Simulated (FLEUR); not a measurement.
# GdP: one coupling from two orders, and a test

Aim: get Heisenberg couplings of GdP from the energies of collinear orders, with pencil and paper, and test them on an order left out of the fit.

Program: FLEUR MaX-R8.1. Level of theory: PBE with U = 6.7 eV, J = 0.7 eV on Gd f; all-electron FLAPW, Dirac cores, scalar-relativistic bands. Results are calculated unless marked as measured.

## (1) The starting structure

Symmetry: Fm-3m, No. 225, cubic system. Conventional cell: a = 5.740 Å, b = 5.740 Å, c = 5.740 Å, α = 90.00°, β = 90.00°, γ = 90.00°. Nearest to Gd lie 6 P at 2.87 Å. P has 6 Gd at 2.87 Å nearest. Farther neighbours are not listed.

Structure file:

```cif
data_structure
_symmetry_space_group_name_H-M 'P 1'
_symmetry_Int_Tables_number 1
_cell_length_a 4.0587
_cell_length_b 4.0587
_cell_length_c 4.0587
_cell_angle_alpha 60.000
_cell_angle_beta 60.000
_cell_angle_gamma 60.000
_cell_volume 47.28
loop_
_atom_site_label
_atom_site_type_symbol
_atom_site_fract_x
_atom_site_fract_y
_atom_site_fract_z
_atom_site_occupancy
Gd1 Gd 0.00000 0.00000 0.00000 1
P2 P 0.50000 0.50000 0.50000 1
```

The cell comes from a database of computed structures and need not be the stable phase.

## (2) The parallel order

All energies count from this run. The U counters the self-interaction that shrinks the moments of a localised shell.

The file n_mmp_mat seeds the f occupations with whole cubic orbitals by Hund's first rule, so that the U acts from the first pass. inpgen writes inp.xml from crystal.txt; cutoffs, mixing, functional, smearing and local orbitals are then set in the file. The k list default-1 (kpts.xml, not shown) is a Γ-centred 8×8×8 mesh; where the ranks do not divide the number of points, some are split in two of half the weight.

File inp.xml:

```
<?xml version="1.0" encoding="UTF-8" standalone="no"?>
<fleurInput fleurInputVersion="0.39">
   <comment>
      GdP
   </comment>
   <calculationSetup>
      <cutoffs Kmax="3.6" Gmax="10.8" GmaxXC="10.8" numbands="0"/>
      <scfLoop itmax="130" minDistance="0.0001" maxIterBroyd="15" imix="Anderson" alpha="0.05" precondParam="0.0" spinf="2.0" sdNocoIR="T"/>
      <coreElectrons ctail="T" frcor="F" kcrel="0" coretail_lmax="0"/>
      <xcFunctional name="pbe" relativisticCorrections="F"/>
      <magnetism jspins="2"/>
      <soc l_soc="F" theta="0.0" phi="0.0" spav="F"/>
      <expertModes spex="0" secvar="F"/>
      <geometryOptimization l_f="F" forcealpha="1.0" forcemix="BFGS" epsdisp="0.00001" epsforce="0.00001"/>
      <ldaU l_linMix="F" mixParam="0.05" spinf="1.0"/>
   </calculationSetup>
   <cell>
      <bzIntegration valenceElectrons="23.0" mode="hist" fermiSmearingEnergy="0.00183747">
         <kPointListSelection listName="default-1"/>
         <xi:include xmlns:xi="http://www.w3.org/2001/XInclude" href="kpts.xml"> </xi:include>
      </bzIntegration>
      <xi:include xmlns:xi="http://www.w3.org/2001/XInclude" href="sym.xml"> </xi:include>
      <bulkLattice scale="1.0">
         <bravaisMatrix>
            <row-1>    0.0000000000000000     5.4233959069468174     5.4233959069468174</row-1>
            <row-2>    5.4233959069468174     0.0000000000000000     5.4233959069468174</row-2>
            <row-3>    5.4233959069468174     5.4233959069468174     0.0000000000000000</row-3>
         </bravaisMatrix>
      </bulkLattice>
   </cell>
   <atomSpecies>
      <species name="Gadolinium7.000" element="Gd" atomicNumber="64">
         <mtSphere radius="2.8" gridPoints="925" logIncrement="0.014"/>
         <atomicCutoffs lmax="10" lnonsphr="8"/>
         <electronConfig flipSpins="F">
            <coreConfig>(1s1/2) (2s1/2) (2p1/2) (2p3/2) (3s1/2) (3p1/2) (3p3/2) (4s1/2) (3d3/2) (3d5/2) (4p1/2) (4p3/2) (4d3/2) (4d5/2)</coreConfig>
            <valenceConfig>(5s1/2) (5p1/2) (5p3/2) (6s1/2) (4f5/2) (4f7/2) (5d3/2) (5d5/2)</valenceConfig>
            <stateOccupation state="(4f5/2)" spinUp="2.5" spinDown="0.5"/>
            <stateOccupation state="(4f7/2)" spinUp="4.0" spinDown="0.0"/>
            <stateOccupation state="(5d3/2)" spinUp="0.4" spinDown="0.0"/>
            <stateOccupation state="(5d5/2)" spinUp="0.6" spinDown="0.0"/>
         </electronConfig>
         <energyParameters s="6" p="6" d="5" f="4"/>
         <ldaU l="3" U="6.7" J="0.7" l_amf="F"/>
         <lo type="SCLO" l="0" n="5" eDeriv="0"/>
         <lo type="SCLO" l="1" n="5" eDeriv="0"/>
      </species>
      <species name="Phosphorous (P)" element="P" atomicNumber="15">
         <mtSphere radius="2.09" gridPoints="691" logIncrement="0.017"/>
         <atomicCutoffs lmax="8" lnonsphr="6"/>
         <electronConfig flipSpins="F">
            <coreConfig>(1s1/2) (2s1/2) (2p1/2) (2p3/2)</coreConfig>
            <valenceConfig>(3s1/2) (3p1/2) (3p3/2)</valenceConfig>
            <stateOccupation state="(3p1/2)" spinUp="0.500000" spinDown="0.500000"/>
            <stateOccupation state="(3p3/2)" spinUp="1.000000" spinDown="1.000000"/>
         </electronConfig>
         <energyParameters s="3" p="3" d="3" f="4"/>
      </species>
   </atomSpecies>
   <atomGroups>
      <atomGroup species="Gadolinium7.000">
         <relPos label="                   1">.0000000000 .0000000000 .0000000000</relPos>
         <force calculate="T" relaxXYZ="TTT"/>
      </atomGroup>
      <atomGroup species="Phosphorous (P)">
         <relPos label="                   2">1.000/2.000 1.000/2.000 1.000/2.000</relPos>
         <force calculate="T" relaxXYZ="TTT"/>
      </atomGroup>
   </atomGroups>
   <output dos="F" band="F" slice="F">
      <bandDOS minEnergy="-.5*Htr" maxEnergy="0.5*Htr" sigma="0.015" storeEVData="T"/>
      <plotting iplot="0" polar="F">
         <plot TwoD="T" vec1="  1.0  0.0  0.0" vec2="  0.0  1.0  0.0" vec3="  0.0  0.0  1.0" zero="  0.0  0.0  0.0" file="plot"/>
      </plotting>
      <moessbauerParams electricFieldGradient="F" isomerShift="F" coreHyperfine="F" valenceHyperfine="F"/>
   </output>
</fleurInput>
```

File crystal.txt:

```
GdP
&input film=F cartesian=F /
0.00000000000  2.86993751970  2.86993751970
2.86993751970  0.00000000000  2.86993751970
2.86993751970  2.86993751970  0.00000000000
1.8897261246
1.0 1.0 1.0

2
64 0.00000000000  0.00000000000  0.00000000000 : 7.000
15 0.50000000000  0.50000000000  0.50000000000

&kpt div1=8 div2=8 div3=8 gamma=T /
```

On the command line:

```bash
OMP_NUM_THREADS=1 inpgen -f crystal.txt > inpgen.log  # inp.xml is then edited as shown
OMP_NUM_THREADS=1 mpirun -n 4 fleur_MPI > fleur.log
```

What it wrote:

```text
Welcome to FLEUR        (www.flapw.de)
      MaX-Release 8.1          (www.max-centre.eu)

 ========== k-point set info ==========
 Selected k-point list: default-1
 k-point list type: mesh
 0 x 0 x 0
 Number of k points: 32

 [... set-up left out ...]
 Iteration:     1   Distance:      22.65771766 me/bohr^3
 Iteration:     2   Distance:      21.72574510 me/bohr^3
 Iteration:     3   Distance:       7.83098513 me/bohr^3
 Iteration:     4   Distance:       4.43643399 me/bohr^3
 Iteration:     5   Distance:       1.61969838 me/bohr^3
[...]
[... left out ...]
            <freeEnergy value="-11622.7702004761"/>
            <extrapolationTo0K value="-11622.7701655484"/>
         </totalEnergy>
         [... left out ...]
         <ldaUDensityMatrixConvergence>
            <distance spin="1" distance="0.000000"/>
            <distance spin="2" distance="0.000001"/>
         </ldaUDensityMatrixConvergence>
         <densityConvergence units="me/bohr^3">
            <chargeDensity spin="1" distance="0.0000483154"/>
            <chargeDensity spin="2" distance="0.0000417131"/>
            <overallChargeDensity distance="0.0000710776"/>
            <spinDensity distance="0.0000556479"/>
         </densityConvergence>
      </iteration>
```

Wall time 9.2 s (4 MPI ranks of Intel Xeon 6975P-C (Granite Rapids), shared host); peak memory 0.25 GiB; 36 s of CPU time.

Spin moment in the muffin-tin sphere by atom:

```csv
atom,spin moment in the muffin-tin sphere (μB)
Gd1,7.05
P2,-0.07
```

This step gave:

| Quantity | Value |
| --- | --- |
| free energy | -316271.6892 eV |
| program's band gap on this mesh (in a metal only a level spacing) | 0 eV |
| magnetization | 7.005 μB |
| final state | ferromagnetic, with opposed induced moments |

After 15 cycles the largest moment stands at 7.05 μB.

## (3) The orders used for the fit

The other orders were run with the same settings, on meshes that hold the same points. Free energies are divided by the number of Gd atoms; q is in fractions of the reciprocal vectors of the first run's cell.

```csv
order,atoms,mesh,free energy (eV),eV per Gd,largest moment (μB)
F +,2,8×8×8,-316271.6892,-316271.6892,7.05
"AF q=(0,0,1/2) +-",4,8×8×4,-632543.3935,-316271.6967,7.08
```

## (4) Counting neighbours

With E = −Σ J e_i·e_j over ordered pairs of unit vectors, turning a neighbour from parallel to opposed costs 2J a Gd atom. So an order lies 2 Σ n J over the parallel one, n being the opposed neighbours in each shell.

```csv
shell,distance (Å),neighbours,"opposed in AF q=(0,0,1/2) +-","opposed in AF q=(0,1/2,1/2) +-"
J1,4.06,12,6,8
J2,5.74,6,6,0
```

Only J1 is kept.

## (5) Solving

```
2 × 6 × J1 = -7.6 meV    (AF q=(0,0,1/2) +-)
J1 = -0.63 meV
```

## (6) The test

The couplings now give the orders that were left out:

```
2 × 8 × (-0.63) = -10.1 meV    (AF q=(0,1/2,1/2) +-)
```

The runs themselves:

```csv
order,atoms,mesh,free energy (eV),eV per Gd,largest moment (μB),over the parallel order (meV),foretold (meV)
"AF q=(0,1/2,1/2) +-",4,8×4×8,-632543.3842,-316271.6921,7.07,-2.9,-10.1
```

## (7) One more shell

One try is to add the next shell, though changing moments can also cause the miss. Both differences then fix both couplings, and no order is left for a test.

```
2 × 6 × J1 + 2 × 6 × J2 = -7.6 meV    (AF q=(0,0,1/2) +-)
2 × 8 × J1 = -2.9 meV    (AF q=(0,1/2,1/2) +-)
J1 = -0.18 meV
J2 = -0.45 meV
```

## (8) Outcome

```yaml
effective_coupling_of_the_reversed_pairs_counted_on_j1_gd_gd_at_4p06_a: -0.63 meV
largest_miss_on_the_orders_left_out: 7.2 meV
j1_with_two_shells: -0.18 meV
j2_with_two_shells: -0.45 meV
```

The model misses the order left out by 7.2 meV, 94 % of the largest distance from the parallel order, so it fails: these couplings alone don't describe the crystal. With the next shell added the couplings are J1 = -0.18 and J2 = -0.45 meV, untested. The largest moments of the orders differ by 0.48 % of the greatest. One difference fixes one number: it sums all reversed shells and need not be the coupling of the nearest one, even in sign. The f shell is half filled, so the spin-only picture is fair.

[Logs and program files are shortened in this print: banners, set-up blocks, solver, clock and traceback lines can be left out without a mark of their own.]

[Logs are printed without paths, hosts, clocks, repeated set-up lines and the standing remarks that a program may print on its own settings, such as how far it seeks lower states.]

[Hosts, paths, dates, database ids (printed as entryN), source tags and the programs' standing remarks are cut or masked in the printed files.]

[Where a cell is said to come from a database of computed structures, the database is the Materials Project.]
